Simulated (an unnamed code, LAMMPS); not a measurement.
# Relaxing Li+ FSI- in diethyl carbonate and trimethyl phosphate, from a frame at 300 K (161 atoms)

How does Li+ FSI- in diethyl carbonate and trimethyl phosphate, from a frame at 300 K (161 atoms) relax, and what do bonds, charges and levels look like afterwards?

Main program and level: unnamed code; Kohn-Sham DFT, PBE+D4, PAW (set soft_2), plane waves.

Report form: the programs' logs are mostly left out.

## (1) The structure

The cell holds 161 atoms: 34 C, 35 O, 77 H, 3 P, 2 N, 4 S, 4 F and 2 Li. Its edges and angles: a = 12.415 Å, b = 12.415 Å, c = 12.415 Å, α = 90.0°, β = 90.0°, γ = 90.0°. 5 diethyl carbonate, 3 trimethyl phosphate, 2 Li+, 2 FSI- placed at random, at 1.2 g/cm³; overlaps pushed apart, then 10 ps at 550 K with Joung-Cheatham ions (J. Phys. Chem. B 112, 9020 (2008)); MMFF94 bonds, angles, torsions, charges and radii (Halgren, J. Comput. Chem. 17, 490 (1996)) in harmonic and 12-6 forms; charges of ions scaled by 0.8. Snapshot after 30 ps at 300 K and fixed volume.

What the set-up can't give: The network of contacts between molecules at the start is that of the classical potential that made the cell. The density was typed from a rule of thumb and may lie off the real one at this temperature. Sampling is at Γ alone, for a cell whose shortest periodic width is 12 Å.

## (2) Making the structure

A classical potential makes the cell.

This step: classical MD, Joung-Cheatham ions (J. Phys. Chem. B 112, 9020 (2008)); MMFF94 bonds, angles, torsions, charges and radii (Halgren, J. Comput. Chem. 17, 490 (1996)) in harmonic and 12-6 forms; charges of ions scaled by 0.8 (LAMMPS 22 Jul 2025 - Update 4).

in.lmp

```
# Li+ FSI- in diethyl carbonate and trimethyl phosphate
units real
atom_style full
boundary p p p
bond_style harmonic
angle_style harmonic
dihedral_style opls
improper_style harmonic
special_bonds lj 0 0 0.5 coul 0 0 0.75
read_data data.lmp
neigh_modify delay 0 every 1 check yes one 4000
comm_modify cutoff 12.0
timestep 0.5
thermo_style custom step time temp pe press density
thermo_modify norm yes
# push overlapping molecules apart
pair_style soft 2.6
pair_coeff * * 0.0
variable a equal ramp(1,60)
fix ad all adapt 1 pair soft a * * v_a
velocity all create 550 116722 mom yes dist gaussian
fix lim all nve/limit 0.03
fix lan all langevin 550 550 50 116723 zero yes
thermo 1000
run 3000 post no
unfix ad
pair_style lj/cut/coul/long 9.0
pair_modify mix arithmetic tail yes
pair_coeff 1 1 0.0678 3.3680   # C
pair_coeff 2 2 0.0763 3.0430   # O
pair_coeff 3 3 0.0678 3.4070   # C
pair_coeff 4 4 0.0763 2.9870   # O
pair_coeff 5 5 0.0216 2.5400   # H
pair_coeff 6 6 0.2596 3.1940   # P
# [... 23 lines left out ...]
compute msd all msd com yes
thermo 7500
fix md all nvt temp 300 300 100
run 30000 post no
print "== T300: mean square displacement over the hold $(c_msd[4]:%.2f) A^2"
unfix md
uncompute msd
write_dump all custom T300.dump id type xs ys zs modify sort id
```

Started as:

```console
lmp -in in.lmp -log none -nocite
```

The input also reads data.lmp (atoms, bonds and types; not printed here).

## (3) Single point at the start

The forces at the start show how far the geometry lies from a minimum of this functional.

input.yaml

```yaml
crystal:
  lattice:
    - [12.41458, 0.0, 0.0]
    - [0.0, 12.41458, 0.0]
    - [0.0, 0.0, 12.41458]
  atoms:
    - { symbol: C, position: [0.68196, 0.22774, 0.61654] }
    - { symbol: C, position: [0.67814, 0.34791, 0.60496] }
    - { symbol: O, position: [0.77743, 0.38527, 0.64699] }
    - { symbol: C, position: [0.789, 0.48828, 0.65516] }
    - { symbol: O, position: [0.71279, 0.55206, 0.64242] }
    - { symbol: O, position: [0.89022, 0.51052, 0.68306] }
    - { symbol: C, position: [0.92016, 0.61881, 0.69692] }
    - { symbol: C, position: [0.04011, 0.6285, 0.67415] }
    - { symbol: H, position: [0.7623, 0.19062, 0.58333] }
    - { symbol: H, position: [0.68065, 0.20759, 0.7055] }
    - { symbol: H, position: [0.61764, 0.18585, 0.57746] }
    - { symbol: H, position: [0.67598, 0.37922, 0.5242] }
    - { symbol: H, position: [0.60856, 0.37959, 0.64474] }
    - { symbol: H, position: [0.87783, 0.67359, 0.63983] }
    - { symbol: H, position: [0.89812, 0.63381, 0.78353] }
    - { symbol: H, position: [0.06933, 0.59731, 0.59573] }
    - { symbol: H, position: [0.06375, 0.7149, 0.67797] }
    - { symbol: H, position: [0.08216, 0.58166, 0.74044] }
    - { symbol: C, position: [0.12519, 0.16575, 0.14592] }
    - { symbol: C, position: [0.07202, 0.07193, 0.20155] }
    - { symbol: O, position: [0.98152, 0.11788, 0.26553] }
    - { symbol: C, position: [0.89574, 0.13512, 0.20444] }
    - { symbol: O, position: [0.88472, 0.11664, 0.10922] }
    - { symbol: O, position: [0.82523, 0.19097, 0.27082] }
    - { symbol: C, position: [0.72913, 0.22774, 0.21909] }
    - { symbol: C, position: [0.64945, 0.27495, 0.3006] }
    - { symbol: H, position: [0.07297, 0.20154, 0.08104] }
    - { symbol: H, position: [0.14578, 0.23448, 0.20327] }
    - { symbol: H, position: [0.19892, 0.13436, 0.11126] }
    - { symbol: H, position: [0.04218, 0.0078, 0.15806] }
    - { symbol: H, position: [0.12547, 0.04163, 0.26133] }
    - { symbol: H, position: [0.75533, 0.28943, 0.15926] }
    [... 123 atom lines left out ...]
    - { symbol: S, position: [0.35347, 0.95843, 0.56722] }
    - { symbol: O, position: [0.2389, 0.98844, 0.57031] }
    - { symbol: O, position: [0.37261, 0.86899, 0.64094] }
    - { symbol: F, position: [0.41639, 0.05225, 0.62613] }
    - { symbol: Li, position: [0.1436, 0.07998, 0.48585] }
    - { symbol: Li, position: [0.64762, 0.69672, 0.61627] }
kpoints:
  mp_grid: { grid: [1, 1, 1] }
hamiltonian:
  xc: pbe
  dispersion: d4
scf:
  occupations: { method: fermi_dirac, width: 0.05 }
output:
  forces: true
  stress: true
  populations: true
  dos:
    method: { smearing: { sigma: 0.15 } }
    de: 0.1
    projected: { site_lists: { C: [C], F: [F], H: [H], Li: [Li], "N": ["N"] } }
  eigenvalues: true
```

Started as:

```console
dft run input.yaml --threads 4 --pin off --max-ram 8192MiB --backend cpu --events-out ev --progress --plain --runs-dir out
```

Run time: 36 s. Hardware: 4 threads of Intel Xeon Platinum 8488C (Sapphire Rapids), shared host; peak memory 2.8 GiB.

Read from the output:

- free energy: -39903.1242 eV
- free energy per atom: -247.8455 eV/atom
- SCF cycles: 11
- pressure: 0.8154 GPa
- r.m.s. force component: 1.026 eV/Å
- longest force: 8.454 eV/Å
- Fermi energy: 1.168 eV
- gap (highest filled to lowest empty level): 5.05 eV
- spilling of the projection: 0.01581

The r.m.s. force component of 1.0 eV/Å and the pressure of 0.82 GPa set the starting point.

Neighbours are counted within 1.34 Å (H-C), 1.73 Å (O-C), 1.88 Å (O-S), 2.08 Å (O-P), 2.43 Å (O-Li), 1.85 Å (C-C), 1.98 Å (F-S), 1.98 Å (S-N).

Length of the force by element and coordination:

| element | coordination | atoms | mean length of the force (eV/Å) | spread | least | most |
| --- | --- | --- | --- | --- | --- | --- |
| C | all | 34 | 1.80 | 0.697 | 0.710 | 3.56 |
| C | 3 | 5 | 1.96 | 0.267 | 1.69 | 2.45 |
| C | 4 | 29 | 1.77 | 0.743 | 0.710 | 3.56 |
| F | all | 4 | 1.27 | 0.312 | 0.783 | 1.58 |
| H | all | 77 | 1.06 | 0.600 | 0.173 | 3.04 |
| Li | all | 2 | 0.277 | 0.117 | 0.160 | 0.394 |
| N | all | 2 | 2.51 | 1.77 | 0.743 | 4.28 |
| O | all | 35 | 1.66 | 0.724 | 0.450 | 3.04 |
| O | 1 | 8 | 1.13 | 0.497 | 0.450 | 2.12 |
| O | 2 | 27 | 1.82 | 0.703 | 0.791 | 3.04 |
| P | all | 3 | 1.88 | 0.421 | 1.50 | 2.47 |
| S | all | 4 | 4.96 | 2.05 | 3.37 | 8.45 |

## (4) Relaxation

With the cell held, the atoms are moved downhill towards a nearby minimum.

input.yaml, the sections that differ from step 3:

```yaml
output:
  forces: true
relax:
  f_tol: 0.03
  max_steps: 200
# crystal, kpoints, hamiltonian, scf: as in step 3
```

The job ended after 18 min (4 threads; peak memory 2.7 GiB).

Relaxation path (22 of 68):

| step | energy less that of the first step (eV) | largest force component (eV/Å) |
| --- | --- | --- |
| 1 | 0.0000 | 6.0951 |
| 4 | -7.6329 | 1.0653 |
| 7 | -8.3208 | 0.3789 |
| 11 | -8.6076 | 0.3088 |
| 14 | -8.7334 | 0.4106 |
| 17 | -8.8321 | 0.4731 |
| 20 | -8.9027 | 0.1673 |
| 23 | -8.9235 | 0.0564 |
| 27 | -8.9440 | 0.1109 |
| 30 | -8.9526 | 0.0849 |
| 33 | -8.9601 | 0.1505 |
| 36 | -8.9652 | 0.0624 |
| 39 | -8.9677 | 0.0428 |
| 42 | -8.9722 | 0.0649 |
| 46 | -8.9792 | 0.0709 |
| 49 | -8.9832 | 0.0979 |
| 52 | -8.9874 | 0.1056 |
| 55 | -8.9915 | 0.0424 |
| 58 | -8.9946 | 0.0289 |
| 62 | -8.9978 | 0.1106 |
| 65 | -9.0007 | 0.0392 |
| 68 | -9.0021 | 0.0188 |

Relaxation step 57 was tried and not accepted.

The atoms that moved most (Å):

| atom | dx | dy | dz | length |
| --- | --- | --- | --- | --- |
| H36 | -0.903 | -0.348 | -2.393 | 2.582 |
| H32 | -1.164 | -2.233 | -0.389 | 2.548 |
| H81 | -0.928 | -2.273 | 0.133 | 2.459 |
| H30 | -0.291 | 1.445 | -1.586 | 2.166 |
| H120 | -0.974 | 1.757 | -0.449 | 2.058 |
| H100 | 0.292 | 1.933 | -0.081 | 1.957 |
| H64 | 0.947 | -0.375 | 1.666 | 1.953 |
| H63 | 0.735 | -0.207 | 1.761 | 1.919 |

The relaxation changed the energy by -55.9 meV/atom, and atoms moved by 1.1 Å r.m.s., 2.6 Å at most.

## (5) Structure statistics after relaxation

Bonds before and after, by the cutoffs listed below:

| pair | bonds before | bonds after | mean before (Å) | mean after (Å) | spread before (Å) | spread after (Å) |
| --- | --- | --- | --- | --- | --- | --- |
| H-C | 77 | 77 | 1.099 | 1.097 | 0.033 | 0.002 |
| O-C | 34 | 34 | 1.374 | 1.386 | 0.075 | 0.085 |
| O-S | 8 | 8 | 1.459 | 1.445 | 0.021 | 0.010 |
| O-P | 12 | 12 | 1.595 | 1.563 | 0.048 | 0.049 |
| O-Li | 8 | 8 | 1.948 | 1.936 | 0.041 | 0.046 |
| C-C | 10 | 10 | 1.507 | 1.511 | 0.026 | 0.002 |
| F-S | 4 | 4 | 1.570 | 1.618 | 0.010 | 0.004 |
| S-N | 4 | 4 | 1.543 | 1.585 | 0.044 | 0.004 |

Density 1.20 g/cm³, 11.88 Å³ an atom.

Pair distribution functions g(r), in bins of 0.2 Å:

| r (Å) | total | H-H | H-O | H-C | H-F | H-S | H-P |
| --- | --- | --- | --- | --- | --- | --- | --- |
| 1.00 | 3.92 | 0.00 | 0.00 | 19.35 | 0.00 | 0.00 | 0.00 |
| 1.20 | 0.20 | 0.00 | 0.00 | 0.00 | 0.00 | 0.00 | 0.00 |
| 1.40 | 1.16 | 0.00 | 0.00 | 0.00 | 0.00 | 0.00 | 0.00 |
| 1.60 | 0.65 | 0.00 | 0.00 | 0.00 | 0.00 | 0.00 | 0.00 |
| 1.80 | 1.29 | 5.44 | 0.00 | 0.00 | 0.00 | 0.00 | 0.00 |
| 2.00 | 0.59 | 0.00 | 2.46 | 0.00 | 0.00 | 0.00 | 0.00 |
| 2.20 | 0.94 | 0.00 | 0.68 | 3.10 | 0.00 | 0.00 | 0.00 |
| 2.40 | 0.69 | 0.74 | 0.35 | 0.19 | 0.00 | 0.00 | 0.00 |
| 2.60 | 1.18 | 2.01 | 1.57 | 0.35 | 0.73 | 0.00 | 0.46 |
| 2.80 | 0.67 | 0.52 | 1.52 | 0.19 | 1.83 | 0.00 | 3.67 |
| 3.00 | 0.73 | 1.22 | 0.85 | 0.45 | 1.66 | 0.28 | 2.61 |
| 3.20 | 0.79 | 0.88 | 0.61 | 0.90 | 0.49 | 0.23 | 1.28 |
| 3.40 | 0.87 | 0.70 | 0.94 | 1.03 | 0.86 | 1.08 | 1.40 |
| 3.60 | 0.96 | 0.79 | 0.74 | 1.08 | 1.36 | 1.34 | 2.33 |
| 3.80 | 0.95 | 0.66 | 1.14 | 1.02 | 0.17 | 1.20 | 1.36 |
| 4.00 | 1.05 | 1.09 | 1.27 | 1.12 | 1.08 | 1.07 | 0.20 |
| 4.20 | 1.08 | 1.10 | 1.31 | 1.06 | 0.56 | 1.25 | 0.19 |
| 4.40 | 1.18 | 1.12 | 1.25 | 1.27 | 1.29 | 1.41 | 0.69 |
| 4.60 | 1.09 | 0.88 | 1.35 | 1.11 | 1.06 | 0.93 | 1.24 |
| 4.80 | 1.10 | 1.08 | 1.02 | 1.21 | 1.29 | 0.85 | 0.57 |
| 5.00 | 1.05 | 0.96 | 1.02 | 1.12 | 0.89 | 1.49 | 0.93 |
| 5.20 | 1.04 | 1.17 | 0.83 | 1.07 | 1.01 | 0.73 | 1.10 |
| 5.40 | 1.05 | 1.04 | 1.09 | 1.08 | 0.68 | 1.09 | 1.35 |
| 5.60 | 0.98 | 0.94 | 0.95 | 0.87 | 0.70 | 1.42 | 0.96 |
| 5.80 | 1.00 | 0.92 | 0.92 | 1.14 | 0.96 | 1.03 | 1.17 |
| 6.00 | 1.01 | 1.02 | 1.01 | 0.98 | 0.55 | 0.96 | 0.93 |

Bonds by pair of elements; cutoffs follow the first minimum of g(r), held within bounds set by covalent radii, and pairs that aren't listed don't count as bonded:

| pair A-B | cutoff (Å) | bonds | mean length (Å) | spread (Å) | shortest (Å) | B about A | A about B |
| --- | --- | --- | --- | --- | --- | --- | --- |
| H-C | 1.34 | 77 | 1.10 | 0.002 | 1.09 | 1 | 2.27 |
| O-C | 1.73 | 34 | 1.39 | 0.085 | 1.22 | 0.971 | 1 |
| O-S | 1.88 | 8 | 1.45 | 0.01 | 1.43 | 0.229 | 2 |
| O-P | 2.02 | 12 | 1.56 | 0.049 | 1.48 | 0.343 | 4 |
| O-Li | 2.38 | 8 | 1.94 | 0.046 | 1.86 | 0.229 | 4 |
| C-C | 1.85 | 10 | 1.51 | 0.002 | 1.51 | 0.588 | 0.588 |
| F-S | 1.98 | 4 | 1.62 | 0.004 | 1.61 | 1 | 1 |
| S-N | 1.98 | 4 | 1.58 | 0.004 | 1.58 | 1 | 2 |

How many atoms have how many bonded neighbours:

| element | mean | 1 | 2 | 3 | 4 |
| --- | --- | --- | --- | --- | --- |
| C | 3.85 | 0 | 0 | 5 | 29 |
| F | 1 | 4 | 0 | 0 | 0 |
| H | 1 | 77 | 0 | 0 | 0 |
| Li | 4 | 0 | 0 | 0 | 2 |
| N | 2 | 0 | 2 | 0 | 0 |
| O | 1.77 | 8 | 27 | 0 | 0 |
| P | 4 | 0 | 0 | 0 | 3 |
| S | 4 | 0 | 0 | 0 | 4 |

Bond angles, per cent of each kind in bins of 5°:

| angle (°) | H-C-H | C-C-H | H-C-O | O-P-O | O-C-O |
| --- | --- | --- | --- | --- | --- |
| 95–100 | 0.0 | 0.0 | 0.0 | 5.6 | 0.0 |
| 100–105 | 0.0 | 0.0 | 6.4 | 22.2 | 0.0 |
| 105–110 | 79.1 | 20.0 | 61.7 | 27.8 | 33.3 |
| 110–115 | 20.9 | 80.0 | 31.9 | 22.2 | 0.0 |
| 115–120 | 0.0 | 0.0 | 0.0 | 22.2 | 0.0 |
| 120–125 | 0.0 | 0.0 | 0.0 | 0.0 | 6.7 |
| 125–130 | 0.0 | 0.0 | 0.0 | 0.0 | 60.0 |

Bond angles (no mean is given where the spread exceeds 20°):

| angle | count | mean (°) | spread (°) |
| --- | --- | --- | --- |
| H-C-H | 67 | 109 | 1 |
| C-C-H | 50 | 111 | 1.1 |
| H-C-O | 47 | 108 | 2 |
| O-P-O | 18 | 109 | 5.8 |
| O-C-O | 15 | 120 | 8.6 |

Bond length by coordination (bonds to H left out):

| element | coordination | atoms | mean bond length (Å) |
| --- | --- | --- | --- |
| C | 3 | 5 | 1.3 |
| C | 4 | 29 | 1.48 |
| O | 1 | 8 | 1.36 |
| O | 2 | 27 | 1.52 |

By these cutoffs 85 % of C atoms have 4, all F atoms have 1, all H atoms have 1 and all Li atoms have 4 bonded neighbours. The H-C-H angle averages 109° with a spread of 1.0°.

(Continued in part 2 of 2.)

[Logs are printed without paths, hosts, clocks, repeated set-up lines and the standing remarks that a program may print on its own settings, such as how far it seeks lower states.]

[Hosts, paths, dates, database ids (printed as entryN), source tags and the programs' standing remarks are cut or masked in the printed files.]

[The MMFF94 radii named for the starting cell were scaled by 0.96; in molecules described by MMFF94, hydrogen bound to N, O or S took a small fixed 12-6 site in their place.]
